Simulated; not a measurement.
# One crystal, many levels of theory: WS2 (layers cut from the bulk crystal)

Which level of theory is worth its cost for the gap of WS2 (layers cut from the bulk crystal)?

Main program and level: unnamed code; density functionals, hybrids and G0W0, plane waves, PAW.

This is a report of a sequence of runs, with most program output left out.

### Step 1. Starting point

The cell holds 3 atoms: 2 S and 1 W. Its edges and angles: a = 3.160 Å, b = 3.160 Å, c = 29.500 Å, α = 90.0°, β = 90.0°, γ = 120.0°. It derives from WS2. Vacuum lies along c.

The structure was relaxed with PBE-D3(BJ). The runs that relaxed it are not among those shown. Spin-orbit coupling is left out unless a step names it. The Coulomb interaction is cut off across the vacuum.

### Step 2. PBE on the 9×9×1 mesh

The cheap functional maps the bands first; the places of the edges decide which points the dearer methods must see.

This step: DFT, PBE, plane waves, PAW; PAW set soft_1.

input.yaml reads:

```yaml
crystal:
  lattice:
    - [3.1596916238, 0.0, 0.0]
    - [-1.5798458119, 2.7363732143, 0.0]
    - [0.0, 0.0, 29.5]
  atoms:
    - { symbol: S, position: [0.6666666667, 0.3333333333, 0.4465721937] }
    - { symbol: W, position: [0.3333333333, 0.6666666667, 0.5] }
    - { symbol: S, position: [0.6666666667, 0.3333333333, 0.5534278063] }
  periodic: [true, true, false]
kpoints:
  mp_grid: { grid: [9, 9, 1] }
  band_path:
    path:
      - [0, 0, 0]
      - [0.5, 0, 0]
      - [0.3333333333333, 0.3333333333333, 0]
      - [0, 0, 0]
    npoints: 10
hamiltonian:
  xc: pbe
  pseudopotentials: { kind: paw, paw: { folder: soft_1 } }
scf:
  occupations: { method: fermi_dirac, width: 0.02 }
  n_extra_bands: 5
output:
  eigenvalues: true
  write_density: true
  write_potential: true
  elf: true
  volumetric_format: npy
```

Run with:

```console
$ dft run input.yaml --threads 2 --pin off --max-ram 73728MiB --backend cuda --events-out ev --progress --plain --runs-dir out --devices 1 --max-vram 13GiB
```

It took 11 s on 1 × NVIDIA H100 80GB HBM3 (shared by 6 runs) with 2 threads of AMD EPYC 7R13 (Zen 3), shared host; peak memory 0.96 GiB.

This step gave:

```
filled bands                    : 13
gap                             : 1.920 eV
valence top at                  : K
conduction bottom at            : K
least direct gap                : 1.920 eV
cell height                     : 29.5 Å
thickness between outer atoms   : 3.152 Å
ionisation potential (top face) : 5.685 eV
electron affinity (top face)    : 3.766 eV
```

The gap is direct, at (0.333, 0.333, 0.000).

### Step 3. PBE+SOC on the 9×9×1 mesh

Spin-orbit coupling can split or shift the edges; a non-collinear run measures by how much.

This step: DFT, PBE with spin-orbit coupling, plane waves, PAW; PAW set soft_1.

input.yaml reads:

```yaml
crystal:
  lattice:
    - [3.1596916238, 0.0, 0.0]
    - [-1.5798458119, 2.7363732143, 0.0]
    - [0.0, 0.0, 29.5]
  atoms:
    - { symbol: S, position: [0.6666666667, 0.3333333333, 0.4465721937] }
    - { symbol: W, position: [0.3333333333, 0.6666666667, 0.5] }
    - { symbol: S, position: [0.6666666667, 0.3333333333, 0.5534278063] }
  periodic: [true, true, false]
kpoints:
  mp_grid: { grid: [9, 9, 1] }
  band_path:
    path: [[0.0, 0.0, 0.0], [0.5, 0.0, 0.0], [0.3333333333, 0.3333333333, 0.0]]
    npoints: 1
hamiltonian:
  xc: pbe
  pseudopotentials: { kind: paw_fr, paw: { folder: soft_1 } }
scf:
  occupations: { method: fixed }
  n_extra_bands: 10
magnetization:
  noncollinear: true
  spin_orbit: true
output:
  eigenvalues: true
```

Run time: 8.5 s. Hardware: 1 × NVIDIA H100 80GB HBM3 (shared by 6 runs) with 2 threads; peak memory 0.95 GiB; 7 s of CPU time.

This step gave:

| Quantity | Value |
| --- | --- |
| gap | 1.661 eV |
| valence top at | K |
| conduction bottom at | K |
| least direct gap | 1.661 eV |
| cell height | 29.5 Å |
| thickness between outer atoms | 3.152 Å |
| ionisation potential (top face) | 5.466 eV |
| electron affinity (top face) | 3.805 eV |

The gap stands −0.26 eV against PBE.

### Step 4. HSE06 on the 9×9×1 mesh

The screened hybrid is the usual rung above semilocal functionals: a quarter of exact exchange, cut off beyond a few ångström.

This step: DFT, HSE06, plane waves, PAW; PAW set soft_1.

Edit input.yaml of step 3 so:

```diff
@@ -16,10 +16,7 @@
 hamiltonian:
-  xc: pbe
-  pseudopotentials: { kind: paw_fr, paw: { folder: soft_1 } }
+  xc: hse06
+  pseudopotentials: { kind: paw, paw: { folder: soft_1 } }
 scf:
   occupations: { method: fixed }
-  n_extra_bands: 10
-magnetization:
-  noncollinear: true
-  spin_orbit: true
+  n_extra_bands: 5
 output:
```

Wall time 23 s (1 × NVIDIA H100 80GB HBM3 (shared by 6 runs) with 2 threads); peak memory 1.6 GiB.

This step gave:

| Property | Result |
| --- | --- |
| gap | 2.415 eV |
| valence top at | K |
| conduction bottom at | K |
| least direct gap | 2.415 eV |
| ionisation potential (top face) | 6.090 eV |
| electron affinity (top face) | 3.675 eV |

The gap stands +0.50 eV against PBE.

### Step 5. G0W0@PBE, 9×9×1 mesh, 339 empty bands, screening to 70 eV, PAW set soft_1 files

G0W0 replaces the xc potential by the self-energy, built once from these orbitals. Only a window of levels is corrected, while the sums run over the empty bands that the input names. This step takes PAW set soft_1 files.

This step: G0W0 on PBE, plane waves, PAW; PAW set soft_1.

Edit input.yaml of step 4 so:

```diff
@@ -12,7 +12,4 @@
   mp_grid: { grid: [9, 9, 1] }
-  band_path:
-    path: [[0.0, 0.0, 0.0], [0.5, 0.0, 0.0], [0.3333333333, 0.3333333333, 0.0]]
-    npoints: 1
 hamiltonian:
-  xc: hse06
+  xc: pbe
   pseudopotentials: { kind: paw, paw: { folder: soft_1 } }
@@ -20,4 +17,8 @@
   occupations: { method: fixed }
-  n_extra_bands: 5
-output:
-  eigenvalues: true
+  convergence: { dr2_threshold: 1.0e-10 }
+gw:
+  n_empty_bands: 339
+  ecut_chi: 70.0
+  qp_bands: [v2, c2]
+  qp_kpoints: band_edges
+  screening: { model: contour_deformation }
```

Run time: 49 s. Hardware: 1 × NVIDIA H100 80GB HBM3 (shared by 6 runs) with 2 threads; peak memory 1.7 GiB.

Numbers from this step:

| Item | Value |
| --- | --- |
| bands summed | 352 |
| plane waves in the screening matrix | 329 |
| G0W0 gap on the mesh | 2.747 eV |
| k of the valence top | 0.3333, 0.3333, 0 |
| k of the conduction bottom | 0.3333, 0.3333, 0 |
| starting gap on the mesh | 1.920 eV |
| least direct G0W0 gap on the computed points | 2.747 eV |

The gap on the mesh goes from 1.92 eV to 2.75 eV, a correction of +0.83 eV. Between the two edge states, bare exchange in place of the xc potential would open the gap by 4.74 eV, and correlation takes back 3.91 eV.

### Step 6. Gap and cost by level

Times are wall times on 1 × NVIDIA H100 80GB HBM3 (shared by 6 runs) with 2 threads of AMD EPYC 7R13 (Zen 3), shared host, good to a factor of about two. G0W0 rows are gaps on the mesh, lowered by the amount that the mesh misses the start's edges, a rough step that assumes the same correction there, and left as they are where G0W0 moved an edge. Each GW time includes its own self-consistent start, and the row with a band path holds that path's cost.

| level | mesh | empty bands, cutoff | gap (eV) | least direct gap (eV) | time |
| --- | --- | --- | --- | --- | --- |
| PBE | 9×9×1 | - | 1.92 | 1.92 | 11 s |
| PBE+SOC | 9×9×1 | - | 1.66 | 1.66 | 8.5 s |
| HSE06 | 9×9×1 | - | 2.42 | 2.42 | 23 s |
| G0W0@PBE | 9×9×1 | 339, 70 eV | 2.75 | - | 49 s |

### Step 7. Summary of results

```json
{
 "PBE": "1.92 eV",
 "PBE+SOC": "1.66 eV",
 "HSE06": "2.42 eV",
 "G0W0@PBE": "2.75 eV (352 bands)",
 "how G0W0 is read": "gap on the mesh, lowered by the amount that the mesh misses the start's edges, a rough step that assumes the same correction there",
 "known limits": "not at the basis limit; coarse mesh for a sheet; no spin-orbit coupling"
}
```

What this shows: No functional comes within 0.25 eV of G0W0@PBE. Of the functionals, HSE06 lies nearest G0W0@PBE (−0.33 eV), at 0.47 times its time. Spin-orbit coupling changes the PBE gap by −0.26 eV; only rows marked SOC hold it. Bands and cutoff are finite, so the gap is not at the basis limit. The miss can reach some tenths of an eV and take either sign; the mesh is an error of its own. The mesh in the plane is coarse for a sheet; gap and any exciton binding can still move on denser ones.

[Paths, hosts, dates, memory and timing lines, banners, echoed tables and standing remarks are left out of the program output.]

[Logs are printed without paths, hosts, clocks, repeated set-up lines and the standing remarks that a program may print on its own settings, such as how far it seeks lower states.]

[Runs of the session that timed out or met a known fault of the program may be left out.]

[Cells called generated may have been cut or substituted from an entry of the Crystallography Open Database or the Materials Project.]

[Hosts, paths, dates, database ids (printed as entryN), source tags and the programs' standing remarks are cut or masked in the printed files.]
